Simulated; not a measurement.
# FeSi (Fersilicite): parallel and opposed starts

A self-consistent run ends on one state, which hangs on the start. Several orders of FeSi (Fersilicite) are therefore started and their energies compared.

Program: an electronic-structure code. Level of theory: PBE; plane-wave spin-polarised DFT, collinear, PAW, self-consistent single point; PAW set soft_1. Results are calculated unless marked as measured.

Most raw output is cut from this account.

The database entry behind the starting cell differs from later determinations by our own check (about 0.5 % short), so it need not match the best structure at ambient conditions.

## 1. The starting structure

It takes space group P2_13 (No. 198, cubic). The conventional cell has a = 4.467 Å, b = 4.467 Å, c = 4.467 Å, α = 90.00°, β = 90.00°, γ = 90.00°. Nearest to Fe lie 7 Si at 2.24 to 2.51 Å. Si has 7 Fe at 2.24 to 2.51 Å nearest. Farther neighbours are not listed.

Structure file:

```cif
data_structure
_symmetry_space_group_name_H-M 'P2_13'
_symmetry_Int_Tables_number 198
_cell_length_a 4.4670
_cell_length_b 4.4670
_cell_length_c 4.4670
_cell_angle_alpha 90.000
_cell_angle_beta 90.000
_cell_angle_gamma 90.000
_cell_volume 89.13
loop_
_atom_site_label
_atom_site_type_symbol
_atom_site_symmetry_multiplicity
_atom_site_Wyckoff_symbol
_atom_site_fract_x
_atom_site_fract_y
_atom_site_fract_z
_atom_site_occupancy
Fe1 Fe 4 a 0.13400 0.13400 0.13400 1
Si1 Si 4 a 0.84450 0.84450 0.84450 1
```

## 2. Order 1, typed as ferro ++++

The first start has every moment pointing the same way.

The input, input.yaml:

```yaml
crystal:
  lattice:
    - [4.467, 0.0, 0.0]
    - [0.0, 4.467, 0.0]
    - [0.0, 0.0, 4.467]
  atoms:
    - { symbol: Fe, position: [0.134, 0.134, 0.134], spin: 2.8 }
    - { symbol: Fe, position: [0.366, 0.866, 0.634], spin: 2.8 }
    - { symbol: Fe, position: [0.634, 0.366, 0.866], spin: 2.8 }
    - { symbol: Fe, position: [0.866, 0.634, 0.366], spin: 2.8 }
    - { symbol: Si, position: [0.8445, 0.8445, 0.8445] }
    - { symbol: Si, position: [0.6555, 0.1555, 0.3445] }
    - { symbol: Si, position: [0.3445, 0.6555, 0.1555] }
    - { symbol: Si, position: [0.1555, 0.3445, 0.6555] }
magnetization:
  spin_polarized: true
kpoints:
  mp_grid: { grid: [8, 8, 8] }
hamiltonian:
  xc: pbe
  pseudopotentials: { kind: paw, paw: { folder: soft_1 } }
scf:
  occupations: { method: fermi_dirac, width: 0.05 }
  lower_state_search: "off"
checkpoint:
  write: ground.run
  compress: false
  write_wavefunctions: false
  write_every: 100000
```

The run is started by

```sh
> dft run input.yaml --threads 4 --pin off --max-ram 15360MiB --backend cpu --events-out ev --progress --plain --runs-dir out
```

Run time: 2.2 min. Hardware: 4 threads of Arm Neoverse V1, shared host; peak memory 1.3 GiB; 8.8 min of CPU time.

The site moment vanishes on all atoms.

The run ends non-magnetic by the rule used here (no moment over 0.15 μB; the largest is 0.000).

## 3. Run 2 (antiferro ++−−)

Opposed moments come next; the k mesh has the same density, so that energies compare.

input.yaml, the sections that differ from step 2:

```yaml
crystal:
  lattice:
    - [4.467, 0.0, 0.0]
    - [0.0, 4.467, 0.0]
    - [0.0, 0.0, 4.467]
  atoms:
    - { symbol: Fe, position: [0.134, 0.134, 0.134], spin: 2.8 }
    - { symbol: Fe, position: [0.366, 0.866, 0.634], spin: 2.8 }
    - { symbol: Fe, position: [0.634, 0.366, 0.866], spin: -2.8 }
    - { symbol: Fe, position: [0.866, 0.634, 0.366], spin: -2.8 }
    - { symbol: Si, position: [0.8445, 0.8445, 0.8445] }
    - { symbol: Si, position: [0.6555, 0.1555, 0.3445] }
    - { symbol: Si, position: [0.3445, 0.6555, 0.1555] }
    - { symbol: Si, position: [0.1555, 0.3445, 0.6555] }
output:
  write_density: true
  write_potential: true
  elf: true
  volumetric_format: npy
# magnetization, kpoints, hamiltonian, scf, checkpoint: as in step 2
```

It took 2.4 min on 4 threads; peak memory 1.3 GiB.

The site moment vanishes on all atoms.

The run ends non-magnetic by the rule used here (no moment over 0.15 μB; the largest is 0.000).

Valence density in the ac plane at fractional y = 0.134, with atoms of Fe and Si within 0.2 Å of it. It is the smooth field of the valence electrons, not physical close to the nuclei.

Values in e/Å³, 14 rows by 14 columns, each cell a mean:
```
 0  1  1  1  0  0  0  0  0  0  0  0  0  0
 0  0  0  0  0  0  0  0  0  0  0  0  0  0
 0  0  0  0  0  0  0  0  0  0  0  0  0  0
 0  0  0  0  0  0  0  0  0  0  0  0  0  0
 0  0  0  0  0  0  0  0  0  0  0  0  0  0
 0  0  0  0  0  0  0  0  0  0  0  0  0  0
 0  0  0  0  0  0  0  0  0  0  0  0  0  0
 0  0  0  0  0  0  0  0  0  0  0  0  0  0
 0  0  0  0  0  0  0  0  0  0  0  0  0  0
 1  2  2  1  0  0  0  0  0  0  0  0  0  0
 3  9 11  4  1  0  0  0  0  0  0  0  0  1
 7 21 26 11  2  0  0  0  0  0  0  0  0  1
 5 17 21  9  2  0  0  0  0  0  0  0  0  1
 2  5  7  3  1  0  0  0  0  0  0  0  0  0
```
Columns run along a (4.5 Å), rows up along c (4.5 Å). Atoms in or near the plane, at fractional coordinates: Fe at (0.13, 0.13), Si at (0.66, 0.34).

ELF in the ac plane at fractional y = 0.134, with atoms of Fe and Si within 0.2 Å of it. It is the smooth field of the valence electrons, not physical close to the nuclei.

Ten even steps from '0' (0.18) to '9' (0.87), each cell a mean:
```
00000110001342
22222210001344
45554210001334
45664222112222
35664223332101
25664224654200
24664346654311
23444466321342
10012464231464
01100365222563
24520166324651
48951046666520
37841024555410
03420011222320
```
Columns run along a (4.5 Å), rows up along c (4.5 Å). Atoms in or near the plane, at fractional coordinates: Fe at (0.13, 0.13), Si at (0.66, 0.34).

## 4. Order 3, typed as ferri +++−

The density is converged from the given moments; the state reached depends on that start.

input.yaml, as its differences from that of step 3:

```diff
@@ -8,3 +8,3 @@
     - { symbol: Fe, position: [0.366, 0.866, 0.634], spin: 2.8 }
-    - { symbol: Fe, position: [0.634, 0.366, 0.866], spin: -2.8 }
+    - { symbol: Fe, position: [0.634, 0.366, 0.866], spin: 2.8 }
     - { symbol: Fe, position: [0.866, 0.634, 0.366], spin: -2.8 }
@@ -29,6 +29 @@
   write_every: 100000
-output:
-  write_density: true
-  write_potential: true
-  elf: true
-  volumetric_format: npy
```

The job ended after 78 s (4 threads; peak memory 0.8 GiB).

The site moment vanishes on all atoms.

The run ends non-magnetic by the rule used here (no moment over 0.15 μB; the largest is 0.000).

## 5. What came out

| Item | Value |
| --- | --- |
| lowest state found | non-magnetic |
| starts that kept a moment | 0 of 3 |

**Reading.** None of the 3 starts keeps a moment, so these runs find no magnetism at this level; orders in larger cells may still exist. The runs' energies spread over under 0.001 meV an atom.

What this leaves open: Only the starts of this study were tried, which is no proof of the ground state: further patterns and wavevectors are not in the ranking. The cell is a database entry; whether it is the phase that this substance takes at low temperature was not checked, so the results belong to this structure alone. The program's own search for lower states was off in the run that this rests on.

[Logs and program files are shortened in this print: banners, set-up blocks, solver, clock and traceback lines can be left out without a mark of their own.]

[Logs are printed without paths, hosts, clocks, repeated set-up lines and the standing remarks that a program may print on its own settings, such as how far it seeks lower states.]

[Hosts, paths, dates, database ids (printed as entryN), source tags and the programs' standing remarks are cut or masked in the printed files.]

[Where a cell is said to come from a database of computed structures, the database is the Materials Project.]
